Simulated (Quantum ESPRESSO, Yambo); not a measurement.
# CaF2 (Fluorite): G0W0 in Yambo against the screening cutoff

Wanted: the cheapest screening cutoff that holds the gap of CaF2 (Fluorite).

Program: Yambo 5.3.0. Level of theory: PBE and many-body steps on it, plane waves. Results are calculated unless marked as measured.

Most raw output is cut from this account.

**1. The structure**

It takes space group Fm-3m (No. 225, cubic). The conventional cell has a = 5.462 Å, b = 5.462 Å, c = 5.462 Å, α = 90.00°, β = 90.00°, γ = 90.00°. Ca has 8 F at 2.37 Å nearest. F has 4 Ca at 2.37 Å nearest. Farther neighbours and most contacts between anions are not listed.

Coordinates:

```
Ca F
1.0
     0.00000    2.73100    2.73100
     2.73100    0.00000    2.73100
     2.73100    2.73100    0.00000
Ca F
1 2
Direct
  0.00000 0.00000 0.00000
  0.25000 0.25000 0.25000
  0.75000 0.75000 0.75000
```

The cell and positions come from the Crystallography Open Database and are kept as given unless a step says otherwise.

**2. 3.25 Ha**

This step: Yambo 5.3.0; G0W0 on PBE, plane waves, norm-conserving pseudopotentials.

G0W0 replaces the xc potential by the self-energy, built once from these orbitals. Only a window of levels is corrected, while the sums run over the empty bands that the input names.

File gw7.in:

```
HF_and_locXC
gw0
dyson
ppa
em1d
rim_cut
RandQpts= 1000000
RandGvec= 1 RL
EXXRLvcs= 72 Ry
VXCRLvcs= 288 Ry
Chimod= "HARTREE"
% BndsRnXp
 1 | 133 |
%
NGsBlkXp= 6.5 Ry
% LongDrXp
 1 | 1 | 1 |
%
% GbndRnge
 1 | 133 |
%
DysSolver= "n"
ExtendOut
PPAPntXp= 27.21138 eV
% QPkrange
 7 | 7 | 11 | 14 |
 1 | 1 | 11 | 14 |
%
```

Launch:

```
$ OMP_NUM_THREADS=1 mpirun -n 4 yambo -F gw7.in -J gw7 -C gw7 > gw7.log
```

It took 44 s on 4 MPI ranks of Arm Neoverse V1, shared host; peak memory 1.4 GiB.

Numbers from this step:

```yaml
g0w0_gap_on_the_points_computed: 10.24 eV
starting_gap_on_the_mesh: 7.332 eV
k_of_the_valence_top: 0, -0.5, -0.5
k_of_the_conduction_bottom: 0, 0, 0
least_direct_g0w0_gap_on_the_computed_points: 10.56 eV
z_at_the_valence_top: 0.8215
z_at_the_conduction_bottom: 0.8917
```

The gap on the mesh goes from 7.33 eV to 10.24 eV, a correction of +2.91 eV.

**3. 5.25 Ha**

gw8.in, as its differences from gw7.in of step 2:

```diff
@@ -14,3 +14,3 @@
 %
-NGsBlkXp= 6.5 Ry
+NGsBlkXp= 10.5 Ry
 % LongDrXp
```

Launch:

```
$ OMP_NUM_THREADS=1 mpirun -n 4 yambo -F gw8.in -J gw8 -C gw8 > gw8.log
```

The job ended after 63 s (4 MPI ranks; peak memory 1.4 GiB; 4.1 min of CPU time).

Numbers from this step:

* G0W0 gap on the points computed: 10.27 eV
* starting gap on the mesh: 7.332 eV
* k of the valence top: 0, -0.5, -0.5
* k of the conduction bottom: 0, 0, 0
* least direct G0W0 gap on the computed points: 10.60 eV
* Z at the valence top: 0.8161
* Z at the conduction bottom: 0.8908

Against the run before, the gap moves by +0.031 eV.

**4. 10.5 Ha**

gw9.in, as its differences from gw8.in of step 3:

```diff
@@ -14,3 +14,3 @@
 %
-NGsBlkXp= 10.5 Ry
+NGsBlkXp= 21 Ry
 % LongDrXp
```

Launch:

```
$ OMP_NUM_THREADS=1 mpirun -n 4 yambo -F gw9.in -J gw9 -C gw9 > gw9.log
```

It took 4.9 min on 4 MPI ranks; peak memory 1.4 GiB; 20 min of CPU time.

This step gave:

```yaml
g0w0_gap_on_the_points_computed: 10.27 eV
starting_gap_on_the_mesh: 7.332 eV
k_of_the_valence_top: 0, -0.5, -0.5
k_of_the_conduction_bottom: 0, 0, 0
least_direct_g0w0_gap_on_the_computed_points: 10.59 eV
```

Against the run before, the gap moves by −0.007 eV.

**5. 13 Ha**

gw10.in, as its differences from gw9.in of step 4:

```diff
@@ -14,3 +14,3 @@
 %
-NGsBlkXp= 21 Ry
+NGsBlkXp= 26 Ry
 % LongDrXp
```

Launch:

```
$ OMP_NUM_THREADS=1 mpirun -n 4 yambo -F gw10.in -J gw10 -C gw10 > gw10.log
```

Run time: 7.2 min. Hardware: 4 MPI ranks; peak memory 1.4 GiB; 29 min of CPU time.

Numbers from this step:

| Quantity | Value |
| --- | --- |
| G0W0 gap on the points computed | 10.26 eV |
| starting gap on the mesh | 7.332 eV |
| k of the valence top | 0, -0.5, -0.5 |
| k of the conduction bottom | 0, 0, 0 |
| least direct G0W0 gap on the computed points | 10.59 eV |

Against the run before, the gap moves by −0.005 eV.

**6. 16.25 Ha**

gw11.in, as its differences from gw10.in of step 5:

```diff
@@ -14,3 +14,3 @@
 %
-NGsBlkXp= 26 Ry
+NGsBlkXp= 32.5 Ry
 % LongDrXp
```

Launch:

```
$ OMP_NUM_THREADS=1 mpirun -n 4 yambo -F gw11.in -J gw11 -C gw11 > gw11.log
```

Wall time 14 min (4 MPI ranks); peak memory 1.6 GiB; 54 min of CPU time.

This step gave:

- G0W0 gap on the points computed: 10.26 eV
- starting gap on the mesh: 7.332 eV
- k of the valence top: 0, -0.5, -0.5
- k of the conduction bottom: 0, 0, 0
- least direct G0W0 gap on the computed points: 10.58 eV

Against the run before, the gap moves by −0.007 eV.

**7. The runs together**

Times are wall times on 4 MPI ranks of Arm Neoverse V1, shared host, good to a factor of about two.

```csv
run,mesh,bands,screening cutoff (eV),DFT gap (eV),gap on the mesh (eV),direct (eV),time
3.25 Ha,4×4×4,133,88.4,7.332,10.244,10.557,44 s
5.25 Ha,4×4×4,133,142.9,7.332,10.275,10.596,63 s
10.5 Ha,4×4×4,133,285.7,7.332,10.268,10.593,4.9 min
13 Ha,4×4×4,133,353.7,7.332,10.263,10.589,7.2 min
16.25 Ha,4×4×4,133,442.2,7.332,10.256,10.582,14 min
```

**8. Summary of results**

```json
{
  "3.25 Ha": "10.244 eV",
  "5.25 Ha": "10.275 eV",
  "10.5 Ha": "10.268 eV",
  "13 Ha": "10.263 eV",
  "16.25 Ha": "10.256 eV",
  "known limits": "not at the basis limit; coarse k mesh"
}
```

The setting moved: screening cutoff. From 3.25 Ha to 16.25 Ha the gap moves by +0.01 eV, for 18 times the time. It holds to 0.03 eV from 3.25 Ha on. Bands and screening cutoff are coupled, so a series along one setting does not show full convergence. Bands and cutoff are finite, so the gap is not at the basis limit. The miss can reach some tenths of an eV and take either sign; the mesh is an error of its own. In the G0W0 runs levels were corrected at 2 k points alone, so a gap called «on the mesh» is the least over those, and an edge elsewhere would be missed. The 4×4×4 mesh is coarse for this cell, which bears on the long-range parts of exchange and screening.

[Paths, hosts, dates, memory and timing lines, banners, echoed tables and standing remarks are left out of the program output.]

[Logs are printed without paths, hosts, clocks, repeated set-up lines and the standing remarks that a program may print on its own settings, such as how far it seeks lower states.]

[Runs of the session that timed out or met a known fault of the program may be left out.]

[Hosts, paths, dates, database ids (printed as entryN), source tags and the programs' standing remarks are cut or masked in the printed files.]

[This study's Quantum ESPRESSO runs used version 7.5.]
